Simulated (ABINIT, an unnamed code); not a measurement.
# Cu2WS4 (P-42m): G0W0 on several meshes in ABINIT

How does the mesh move the gap of Cu2WS4 (P-42m)?

Method: LDA and many-body steps on it, plane waves, in ABINIT 10.8.3.

Report form: the programs' logs are mostly left out.

In doubt: a PseudoDojo file used here is known to give poor structures and forces, which bears on pressures, cells, forces and phonons.

## Step 1: Starting point

It takes space group P-42m (No. 111, tetragonal). Conventional cell: a = 5.414 Å, b = 5.414 Å, c = 5.484 Å, α = 90.00°, β = 90.00°, γ = 90.00°. Cu has 4 S at 2.31 Å nearest. W has 4 S at 2.23 Å nearest. Nearest to S lie 1 W at 2.23 Å and 2 Cu at 2.31 Å. Farther neighbours and most contacts between anions are not listed.

The cell and positions are those that the Materials Project relaxed with its own functionals (PBE, PBE+U or r2SCAN), kept fixed. Spin-orbit coupling is left out unless a step names it.

## Step 2: Empty states on the mesh, 2×2×2 mesh, 403 bands

This step: ABINIT 10.8.3; DFT, LDA, plane waves, norm-conserving pseudopotentials.

The sums over transitions need many empty states on a uniform mesh; this step solves for them.

File run.abi:

```
acell 3*1.0 Angstrom
rprim 
  5.414008660000 0.000000000000 0.000000000000
  0.000000000000 5.414008660000 0.000000000000
  0.000000000000 0.000000000000 5.483928590000
ntypat 3
znucl 29 74 16
natom 7
typat 1 1 2 3 3 3 3
xred 
  0.000000000000 0.500000000000 0.000000000000
  0.500000000000 0.000000000000 0.000000000000
  0.000000000000 0.000000000000 0.000000000000
  0.238152940000 0.761847060000 0.235190380000
  0.761847060000 0.761847060000 0.764809620000
  0.238152940000 0.238152940000 0.764809620000
  0.761847060000 0.238152940000 0.235190380000
pp_dirpath "pseudos"
pseudos "Cu.upf, W.upf, S.upf"
ecut 38
ngkpt 2 2 2
nshiftk 1
shiftk 0 0 0
kptopt 1
chksymbreak 0
iscf -2
irdden 1
istwfk *1
nband 403
nbdbuf 36
tolwfr 1e-09
nstep 60
prtvol 0
indata_prefix "in"
outdata_prefix "out"
tmpdata_prefix "tmp"
```

Launch:

```bash
OMP_NUM_THREADS=1 mpirun -n 4 abinit run.abi > log
```

Run time: 13 min. Hardware: 4 MPI ranks of Intel Xeon 6975P-C (Granite Rapids), shared host; peak memory 0.88 GiB.

Numbers from this step:

```yaml
gap: 1.373 eV
k_of_the_valence_top: 0.5, 0.5, 0.5
k_of_the_conduction_bottom: 0.5, 0, 0
least_direct_gap: 1.735 eV
k_points_computed: 6
lowest_point_of_the_top_converged_band_above_the_valence_top: 85.3806 eV
```

On this mesh the gap is 1.373 eV.

The density comes from a self-consistent run that is not shown.

## Step 3: Screening, 2×2×2 mesh, 172 bands, screening to 141.5 eV

The RPA dielectric matrix is built and inverted for each q.

This step: RPA screening on LDA, plane waves, norm-conserving pseudopotentials.

Edit run.abi of step 2 so:

```diff
@@ -25,10 +25,11 @@
 chksymbreak 0
-iscf -2
-irdden 1
 istwfk *1
-nband 403
-nbdbuf 36
-tolwfr 1e-09
-nstep 60
-prtvol 0
+occopt 1
+irdwfk 1
+optdriver 3
+nband 172
+ecuteps 5.2
+inclvkb 2
+awtr 1
+symchi 1
 indata_prefix "in"
```

Elapsed: 2.9 min, on 4 MPI ranks; peak memory 3 GiB; 11 min of CPU time.

Numbers from this step:

| Quantity | Value |
| --- | --- |
| ε∞ with local fields, on this mesh, along the program's q direction | 4.943 |
| the same without local fields | 7.364 |
| plasma frequency | 25.53 eV |
| plane waves in the screening matrix | 619 |

Local fields lower ε∞ by 33 %. On a Γ-centred mesh this coarse the value itself is usually too large, while a short band sum pulls it down.

## Step 4: 2×2×2

The self-energy is evaluated for the states that the input lists, and the levels follow from it, in one-shot runs by the linearised quasiparticle equation.

This step: G0W0 on LDA, plane waves, norm-conserving pseudopotentials.

Edit run.abi of step 3 so:

```diff
@@ -28,8 +28,19 @@
 irdwfk 1
-optdriver 3
+optdriver 4
 nband 172
+gwcalctyp 0
+ecutsigx 38
+symsigma 1
+nkptgw 3
+kptgw 
+  0.5000000000 0.5000000000 0.5000000000
+  0.5000000000 0.0000000000 0.0000000000
+  0.0000000000 0.0000000000 0.0000000000
+bdgw 
+  36 40
+  37 40
+  36 40
 ecuteps 5.2
-inclvkb 2
-awtr 1
-symchi 1
+irdscr 1
+ppmodel 1
 indata_prefix "in"
```

It took 55 s on 4 MPI ranks; peak memory 2.2 GiB; 3.6 min of CPU time.

Numbers from this step:

```yaml
g0w0_gap_on_the_points_computed: 2.716 eV
starting_gap_on_the_mesh: 1.373 eV
k_of_the_valence_top: 0.5, 0.5, 0.5
k_of_the_conduction_bottom: 0.5, 0, 0
z_at_the_valence_top: 0.753
z_at_the_conduction_bottom: 0.785
least_direct_g0w0_gap_on_the_computed_points: 3.164 eV
```

The gap on the mesh goes from 1.37 eV to 2.72 eV, a correction of +1.34 eV.

## Step 5: Empty states on the mesh, 4×4×4 mesh, 188 bands

This step: DFT, LDA, plane waves, norm-conserving pseudopotentials.

Edit run.abi of step 4 so:

```diff
@@ -20,3 +20,3 @@
 ecut 38
-ngkpt 2 2 2
+ngkpt 4 4 4
 nshiftk 1
@@ -25,22 +25,10 @@
 chksymbreak 0
+iscf -2
+irdden 1
 istwfk *1
-occopt 1
-irdwfk 1
-optdriver 4
-nband 172
-gwcalctyp 0
-ecutsigx 38
-symsigma 1
-nkptgw 3
-kptgw 
-  0.5000000000 0.5000000000 0.5000000000
-  0.5000000000 0.0000000000 0.0000000000
-  0.0000000000 0.0000000000 0.0000000000
-bdgw 
-  36 40
-  37 40
-  36 40
-ecuteps 5.2
-irdscr 1
-ppmodel 1
+nband 188
+nbdbuf 16
+tolwfr 1e-09
+nstep 60
+prtvol 0
 indata_prefix "in"
```

Elapsed: 6.9 min, on 4 MPI ranks; peak memory 1 GiB; 28 min of CPU time.

Numbers from this step:

```yaml
gap: 1.373 eV
k_of_the_valence_top: 0.5, 0.5, 0.5
k_of_the_conduction_bottom: 0.5, 0, 0
least_direct_gap: 1.735 eV
k_points_computed: 18
lowest_point_of_the_top_converged_band_above_the_valence_top: 44.42 eV
```

On this mesh the gap is 1.373 eV.

## Step 6: Screening, 4×4×4 mesh, 172 bands, screening to 141.5 eV

This step: RPA screening on LDA, plane waves, norm-conserving pseudopotentials.

Edit run.abi of step 5 so:

```diff
@@ -25,10 +25,11 @@
 chksymbreak 0
-iscf -2
-irdden 1
 istwfk *1
-nband 188
-nbdbuf 16
-tolwfr 1e-09
-nstep 60
-prtvol 0
+occopt 1
+irdwfk 1
+optdriver 3
+nband 172
+ecuteps 5.2
+inclvkb 2
+awtr 1
+symchi 1
 indata_prefix "in"
```

It took 22 min on 4 MPI ranks; peak memory 7 GiB; 87 min of CPU time.

Numbers from this step:

| Property | Result |
| --- | --- |
| ε∞ with local fields, on this mesh, along the program's q direction | 4.742 |
| the same without local fields | 7.094 |
| plasma frequency | 25.53 eV |
| plane waves in the screening matrix | 619 |

## Step 7: 4×4×4

This step: G0W0 on LDA, plane waves, norm-conserving pseudopotentials.

Edit run.abi of step 6 so:

```diff
@@ -28,8 +28,19 @@
 irdwfk 1
-optdriver 3
+optdriver 4
 nband 172
+gwcalctyp 0
+ecutsigx 38
+symsigma 1
+nkptgw 3
+kptgw 
+  0.5000000000 0.5000000000 0.5000000000
+  0.5000000000 0.0000000000 0.0000000000
+  0.0000000000 0.0000000000 0.0000000000
+bdgw 
+  36 40
+  37 40
+  36 40
 ecuteps 5.2
-inclvkb 2
-awtr 1
-symchi 1
+irdscr 1
+ppmodel 1
 indata_prefix "in"
```

The job ended after 2.6 min (4 MPI ranks; peak memory 5.8 GiB).

This step gave:

```yaml
g0w0_gap_on_the_points_computed: 2.667 eV
starting_gap_on_the_mesh: 1.373 eV
k_of_the_valence_top: 0.5, 0.5, 0.5
k_of_the_conduction_bottom: 0.5, 0, 0
z_at_the_valence_top: 0.749
z_at_the_conduction_bottom: 0.781
least_direct_g0w0_gap_on_the_computed_points: 3.122 eV
```

Against G0W0 in ABINIT (2×2×2 mesh, 172 bands, screening to 141.5 eV, Godby-Needs plasmon pole), the gap moves by −0.049 eV.

## Step 8: Side by side

Times are wall times on 4 MPI ranks of Intel Xeon 6975P-C (Granite Rapids), shared host, good to a factor of about two. A run's time includes the screening step that it read.

```
  run   mesh  bands  screening cutoff (eV)  DFT gap (eV)  gap on the mesh (eV)  direct (eV)  ε∞ used     time
2×2×2  2×2×2    172                  141.5         1.373                 2.716        3.164     4.94  3.8 min
4×4×4  4×4×4    172                  141.5         1.373                 2.667        3.122     4.74   24 min
```

## Step 9: What came out

| Quantity | Value |
| --- | --- |
| 2×2×2 | 2.716 eV |
| 4×4×4 | 2.667 eV |
| known limits | not at the basis limit; d shell near the gap, gap tends to lie low; no spin-orbit coupling; coarse k mesh |

What this shows: 4×4×4: −0.049 eV against 2×2×2. Bands and cutoff are finite, so the gap is not at the basis limit. The miss can reach some tenths of an eV and take either sign; the mesh is an error of its own. In the G0W0 runs levels were corrected at 3 k points alone, so a gap called «on the mesh» is the least over those, and an edge elsewhere would be missed. The 2×2×2 mesh is coarse for this cell, which bears on the long-range parts of exchange and screening. A d shell, filled or nearly so, lies near the gap. One-shot GW converges very slowly in bands there, not always from below, and on a semilocal start the gap tends to come out low; starts rich in exact exchange can overshoot instead. The many-body steps are scalar-relativistic: spin-orbit coupling is not in them.

[Paths, hosts, dates, memory and timing lines, banners, echoed tables and standing remarks are left out of the program output.]

[Logs are printed without paths, hosts, clocks, repeated set-up lines and the standing remarks that a program may print on its own settings, such as how far it seeks lower states.]

[Runs of the session that timed out or met a known fault of the program may be left out.]

[Hosts, paths, dates, database ids (printed as entryN), source tags and the programs' standing remarks are cut or masked in the printed files.]

[G0W0 gaps are taken among the corrected bands and points alone; a level outside them can change the order at an edge.]

[Where the unnamed code stands beside ABINIT at settings called matched, ABINIT's density can come from a denser mesh and the files from another edition; pairs whose starting gaps differed by over 0.03 eV were left out, so agreement reads better than it is.]
